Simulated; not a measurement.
# The substitutional impurity Y_Sr in SrO (Fm-3m) at charge −1, part 2 of 2

Wanted: the geometry of Y_Sr at charge −1 in SrO (Fm-3m), and the states that it brings. We take a cell of 54 host atoms with 1 Sr taken out and 1 Y put in.

Plane-wave PAW DFT, r2SCAN; relaxation and single points of a defect supercell at fixed charge in a uniform background.

So far: Starting point; Relaxation, r2SCAN.

## Step 3: Single point on the relaxed structure

Level of this step: plane-wave PAW DFT, r2SCAN; single point of a charged defect supercell on the structure relaxed with r2SCAN; PAW set soft_1.

Defect states can disperse in a cell of this size, so the energy is taken again at a 2×2×2 shifted mesh, on the relaxed structure. This run also reports how far each state near the gap is spread.

The sampling is now a 2×2×2 shifted mesh.

qm1.point/input.yaml

```yaml
crystal:
  checkpoint: "../qm1.relax.run"
  host: checkpoint
total_charge: -1
basis:
  ecutwfc: 500
  xc_grid: 2
hamiltonian:
  xc: r2scan
  pseudopotentials: { kind: paw, paw: { folder: soft_1 } }
kpoints:
  mp_grid: { grid: [2, 2, 2], shift: [0.5, 0.5, 0.5] }
scf:
  occupations: { method: fermi_dirac, width: 0.01 }
  max_iter: 100
output:
  forces: true
  eigenvalues: true
  charged_corrections:
    epsilon: 3.86
    static_epsilon: 21.43
    defect_position: [0.5, 0.5, 0.5]
  eigenstates: { localisation: true }
  populations: true
  band_densities: [{ bands: [v1, v1] }, { bands: [c1, c1] }]
  write_density: true
  write_potential: true
  volumetric_format: npy
  elf: true
checkpoint:
  read: "../qm1.relax.run"
  write: "../qm1.point.run"
  compress: false
  write_wavefunctions: false
  write_every: 100000
```

Launch:

```bash
$ dft run input.yaml --threads 4 --pin off --max-ram 15073MiB --backend cpu --events-out ev --progress --plain --runs-dir out
```

Numbers of over 12 decimals in the logs are rounded to 6 here.

The log of the run:

```text
[...]
crystal.checkpoint: the structure is that of <dir>, a `relax` run, at its step 8: its result, under r2scan at a charge of -1 e; 54 atoms read, 0 with a starting moment; crystal.structure_sha256 for this input is
[...]
Crystal: 54 atoms, lattice volume = 927.516 Å³
Basis set: ecut = 500 eV, 23505 PW (Γ), exchange–correlation on 160×160×160 points (8 copies of the dense FFT grid, shifted against one another)
Bands: 271, of which v1, the nominal top of the filled ones, is band 217 counted from 1 (216 counted from 0)
Symmetry: 1 space group operations
[...]
k-points: 4 of 8 (time reversal used)
[...]
Stability of the state it starts from, as read at its close in the unpolarized treatment: not read negative (Ritz values of 1 − χ₀K, real part plus size of imaginary part, from 1.0 to 2.2, by its mixing steps under no symmetry)
[...]
SCF iter   8: F=-111723.996076 eV  HF=-111723.996076 eV  |F-HF|=4.18e-9  |Δ(HF+E_count)|=   3.45e-9  Δρ=1.32e-6  dr2=1.21e-8  dr2_τ=7.94e-10  ethr=2.30e-11  ⟨swp⟩=21.5  Hψ=10614  notcnv=0
SCF 1 converged in 8 iterations: F = -111723.996076 eV  dr2 = 1.21e-8
[...]
SCF converged after 8 iterations
Free energy (F): -111723.996076 eV
[...]
Internal energy: -111723.993402 eV  (E = F + TS)
E sigma→0 (E₀):  -111723.994739 eV
Entropy (-TS):   -0.002674 eV (-0.050 meV/atom)
Fermi energy:    11.706299 eV
[...]
--- Forces (eV/Å), atoms counted from 1 ---
  atom   1  Sr    -0.00584121    -0.01083376     0.00309737
  atom   2  O     -0.00184363     0.00315633    -0.00194930
  [... 24 atoms left out ...]
  atom  27  Y      0.00960877    -0.00083152     0.00301838
  [... 2 atoms left out ...]
  atom  30  O     -0.03161583     0.06773964    -0.01953232
  atom  31  Sr     0.00332938    -0.02459457     0.02415371
  [... 2 atoms left out ...]
  atom  34  O      0.05096804    -0.01968816    -0.01284584
  [... 1 atom left out ...]
  atom  36  O      0.00168274    -0.04768521     0.02368827
  [... 2 atoms left out ...]
  atom  39  Sr    -0.01099724     0.00868784     0.01626726
  [... 3 atoms left out ...]
  atom  43  Sr    -0.01345631     0.02601931     0.00863070
  [... 2 atoms left out ...]
  atom  46  O     -0.00012651    -0.03112971     0.05206382
  [... 1 atom left out ...]
  atom  48  O      0.03522375     0.01501226    -0.06792799
  [... 3 atoms left out ...]
  atom  52  O     -0.05099483     0.01427709     0.02507580
  [... 2 atoms left out ...]
  max |Σ_I F_I| component: 6.07e-4 eV/Å
--- Charged-cell corrections in eV (Makov–Payne, q = -1.000 e, ε = 3.860 of the electrons, 21.430 with the ions) ---
[...]
E_corr1          = +0.552417  (monopole, q²α_M/2εL)
  F Makov-Payne    = n/a  (the rows are of the electrons' constant alone; dft place-levels tells what screens the charge)
[...]
--- Band table (eV) ---
[...]
[... further k-points left out ...]
--- Löwdin populations: 54 sites ---
  site symbol       q [e]
     0     Sr      8.3312
     1      O      7.3660
  [... 24 atoms left out ...]
    26      Y     10.1457
  [... 2 atoms left out ...]
    29      O      7.2167
    30     Sr      8.3193
  [... 2 atoms left out ...]
    33      O      7.2166
  [... 1 atom left out ...]
    35      O      7.2177
  [... 2 atoms left out ...]
    38     Sr      8.3193
  [... 3 atoms left out ...]
    42     Sr      8.3217
  [... 2 atoms left out ...]
    45      O      7.2175
  [... 1 atom left out ...]
    47      O      7.2170
  [... 3 atoms left out ...]
    51      O      7.2164
  [... 2 atoms left out ...]
  spilling = 0.021270 (of n_electrons = 434.000000)
--- Band densities, each state counted as filled ---
  window                                       electrons  max residual (eV)  cut levels
  bands: [v1, v1]                               2.000000             3.5e-9           0
  bands: [c1, c1]                               2.000000             4.2e-4           0
```

Wall time 89 s (4 threads of Intel Xeon Platinum 8375C at 2.90GHz (Ice Lake), shared host); peak memory 5.8 GiB; 5.6 min of CPU time.

The column dr2 measures how far the density is from self-consistency, as an energy; F and HF (Harris–Foulkes) agree once it is small.

Under r2SCAN at a 2×2×2 shifted mesh the largest force component on this structure is 0.12 eV/Å, so it isn't at rest in these settings.

From eigenstates.tsv, first k-point; energies on the run's zero. The participation number counts the atoms that a state is spread over, of 54; bands count from 0.

```tsv
spin	band	energy (eV)	occupation	participation	largest share on	share
both	211	7.347	2.00	17.7	O28	0.11
both	212	7.350	2.00	18.9	O10	0.09
both	213	7.357	2.00	17.0	O28	0.12
both	214	7.435	2.00	21.1	O54	0.07
both	215	7.439	2.00	21.0	O54	0.08
both	216	11.681	1.85	47.3	Y27	0.03
both	217	11.732	0.15	47.6	Y27	0.04
both	218	11.776	0.00	47.6	Y27	0.04
both	219	12.223	0.00	48.2	Sr51	0.03
both	220	12.231	0.00	48.5	Sr23	0.03
both	221	12.259	0.00	48.6	Sr1	0.03
```

Under r2SCAN at the first k-point of a 2×2×2 shifted mesh, the highest filled state is spread over 47 of 54 atoms, and the lowest empty one, 0.05 eV above it, is spread over 48 of 54 atoms.

Valence electrons by atom (Löwdin), nearest atoms first, with the excess over far atoms of the same element, which can also hold differences between inequivalent host sites (the log counts sites from 0):

```tsv
atom	distance from the centre (Å)	electrons	excess
Y27	0.00	10.146	-
O52	2.37	7.216	-0.156
O48	2.37	7.217	-0.156
O46	2.37	7.218	-0.155
O30	2.37	7.217	-0.156
O34	2.37	7.217	-0.156
O36	2.38	7.218	-0.155
Sr39	3.64	8.319	-0.012
```

Smooth density of the highest filled band in the ac plane at fractional y = 0.500, through the centre, with atoms of Sr and Y within 0.45 Å of it.

Ten steps, logarithmic in the rise over the least value, from '0' (0.09 × 1e-3 Å⁻³) to '9' (9.86 × 1e-3 Å⁻³), each cell a mean:
```
6666666666666677666666777766666
6777776666667777776666678876666
6777677666677867777666677677766
6677406776667860577666776137776
6667657876666787577766677656776
6666778877666678877777777788766
6666667776666667777777776677776
6666666666667776666667777666766
6677766666677887665556777766666
6677876666778999876555678876666
6777778766789999987656677777666
6777437876678998898766787437776
6677746876667899999876678745776
6667777876656789999876666788766
6666677776655667898776656678876
6666666776655566777766655677877
7666666777766666666666666677887
7777777777777777766666777788888
7787677766778878876656688788887
7777316776667863677666777458877
6667756887666775378877788746766
6666777777766677778888888877776
6666676667666667766777888776776
6666666666666666666667787766666
```
Columns run along a (10.9 Å), rows up along c (10.9 Å). Atoms in or near the plane, at fractional coordinates: Sr at (0.16, 0.17), Sr at (0.17, 0.50), Sr at (0.17, 0.83), Sr at (0.50, 0.17), Y at (0.50, 0.50), Sr at (0.50, 0.83), Sr at (0.83, 0.17), Sr at (0.83, 0.50), Sr at (0.83, 0.84).

Smooth density of the lowest empty band in the ac plane at fractional y = 0.500, through the centre, with atoms of Sr and Y within 0.45 Å of it.

Values in units of 1e-2 Å⁻³, 13 rows by 16 columns, each cell a mean:
```
0.2 0.2 0.2 0.3 0.3 0.3 0.2 0.2 0.2 0.2 0.2 0.2 0.3 0.2 0.2 0.2
0.2 0.2 0.1 0.4 0.3 0.3 0.5 0.2 0.3 0.3 0.2 0.3 0.3 0.2 0.2 0.2
0.3 0.4 0.3 0.3 0.3 0.2 0.2 0.4 0.2 0.5 0.3 0.2 0.3 0.2 0.3 0.3
0.3 0.3 0.3 0.2 0.3 0.2 0.2 0.3 0.2 0.2 0.3 0.3 0.2 0.3 0.3 0.2
0.2 0.4 0.3 0.1 0.2 0.2 0.4 0.5 0.2 0.0 0.1 0.3 0.3 0.2 0.2 0.2
0.2 0.3 0.4 0.3 0.2 0.4 0.8 1.0 0.4 0.1 0.1 0.1 0.4 0.3 0.3 0.2
0.2 0.3 0.1 0.3 0.3 0.2 0.5 0.6 0.6 0.8 0.3 0.2 0.4 0.1 0.2 0.2
0.2 0.2 0.3 0.4 0.2 0.1 0.0 0.2 0.9 0.8 0.4 0.2 0.2 0.3 0.4 0.2
0.2 0.2 0.2 0.2 0.3 0.2 0.1 0.1 0.3 0.4 0.2 0.2 0.2 0.2 0.4 0.3
0.3 0.3 0.3 0.2 0.2 0.3 0.3 0.2 0.3 0.2 0.2 0.3 0.4 0.3 0.4 0.4
0.3 0.3 0.1 0.3 0.3 0.2 0.4 0.3 0.3 0.3 0.2 0.3 0.4 0.2 0.4 0.3
0.2 0.2 0.2 0.3 0.3 0.2 0.2 0.3 0.2 0.4 0.4 0.4 0.5 0.3 0.3 0.2
0.2 0.1 0.2 0.3 0.3 0.2 0.2 0.2 0.2 0.2 0.3 0.3 0.3 0.2 0.2 0.2
```
Columns run along a (10.9 Å), rows up along c (10.9 Å). Atoms in or near the plane, at fractional coordinates: Sr at (0.16, 0.17), Sr at (0.17, 0.50), Sr at (0.17, 0.83), Sr at (0.50, 0.17), Y at (0.50, 0.50), Sr at (0.50, 0.83), Sr at (0.83, 0.17), Sr at (0.83, 0.50), Sr at (0.83, 0.84).

ELF in the ac plane at fractional y = 0.500, through the centre, with atoms of Sr and Y within 0.45 Å of it. It is the smooth field of the valence electrons, not physical close to the nuclei.

Ten even steps from '0' (0.03) to '9' (0.85), each cell a mean:
```
0011100010000110001100012100010
0268862011005887400100488851011
0389888400017988961000599898200
0179417940005961596100398238820
0028846981001796499300059748950
0002799981010158999400003899960
0110035530012102454100110135520
0000000000001100000000000000000
0011100011000000011100011000010
0268862012102675201210378751011
0389888401004999940100499898200
0179427940003996894000288238820
0038846981000598898100049747960
0002799981011038997201104899960
0110035530012101232001210145520
0000000000000000000000000000000
0011100011000110012200011000010
0278862011005887301110378851011
0389888400017988961000599898200
0179427940005972496100398238820
0038846981001796489400059747960
0002799981000158999400004899960
0110035530011002454100100145520
0000000000000000000000000000000
```
Columns run along a (10.9 Å), rows up along c (10.9 Å). Atoms in or near the plane, at fractional coordinates: Sr at (0.16, 0.17), Sr at (0.17, 0.50), Sr at (0.17, 0.83), Sr at (0.50, 0.17), Y at (0.50, 0.50), Sr at (0.50, 0.83), Sr at (0.83, 0.17), Sr at (0.83, 0.50), Sr at (0.83, 0.84).

From the caveats of place-levels on the r2SCAN run of this state at a 2×2×2 shifted mesh, each cut to its opening words:

- charge −1: it parts from the run at its places by a charge that spreads by about 4.3 Å along one vector (1.5 Å or more is wide), by its potential at epsilon 3.86, taken [...]
- charge −1: a band-filling correction moves a carrier to the host's band edge, which changes its energy by -0.341 eV
- charge −1: its alignment with the host at atomic sites is doubtful: the cell is too small to show whether the defect's potential has decayed: take a larger one
- charge −1: the host's ions (past the first shell or, of a walk that freed a part, those that it held) aren't shown at rest: they stand up to 0.021 Å off their sites, 0.07 [...]

## Step 4: What came out

```yaml
charge: −1
total_moment: none, the run has no spin polarisation
energy_gained_in_the_first_finished_relaxation_of_this_state_as_set_up: 1.13 eV, from the randomly displaced start
largest_displacement_from_the_ideal_sites: 0.21 Å
neighbours_of_y27: O 2.37, O 2.37, O 2.37, O 2.37, O 2.38, O 2.38 Å
move_of_y27_off_its_site: 0.00 Å
highest_filled_state_at_the_first_k_point: spread over 47 of 54 atoms
lowest_empty_state_at_the_first_k_point: 0.05 eV above it, spread over 48 of 54 atoms
```

What this shows: At charge −1 the cell relaxes by 1.13 eV from its start (a figure that depends in part on that start) in its first finished relaxation; after the last one (r2SCAN) atoms stand up to 0.21 Å from the ideal sites; at the first k-point the highest filled state is spread over 47 of 54 atoms and the lowest empty one lies 0.05 eV above it. place-levels (r2SCAN) holds charge −1 at 0 μB (lowest) and 2 μB (0.33 eV over the lowest), and puts (0/−1) at 3.85 eV (with band filling) above the valence top, with a gap of 3.80 eV. The energy fell by 1.127 eV from the randomly displaced start; against the sites as typed, O52 ends farthest off, by 0.21 Å, once the mean shift is taken out. Against a neutral run at the same places, place-levels reads the difference in charge as wide (4.32 Å where it is widest against the cell, wide from 1.55 Å); the carrier so read can be that of either run. Under r2SCAN at a 2×2×2 shifted mesh, the place-levels run that reads this state adds a band-filling term of -0.34 eV, which it does where it finds carriers beyond a band edge of the host. What this leaves open: r2SCAN makes the gap too small and tends to spread out bound carriers; force components of up to 0.12 eV/Å remain in a run at the final settings.

[Logs are printed without paths, hosts, clocks, repeated set-up lines and the standing remarks that a program may print on its own settings, such as how far it seeks lower states.]

[Hosts, paths, dates, database ids (printed as entryN), source tags and the programs' standing remarks are cut or masked in the printed files.]

[A defect's name tells the site on which it was built; relaxed atoms can leave that site.]

[For some hosts the program warned that the k-mesh of the response run may be too coarse for force constants and the static dielectric constant; such warnings are not shown here.]
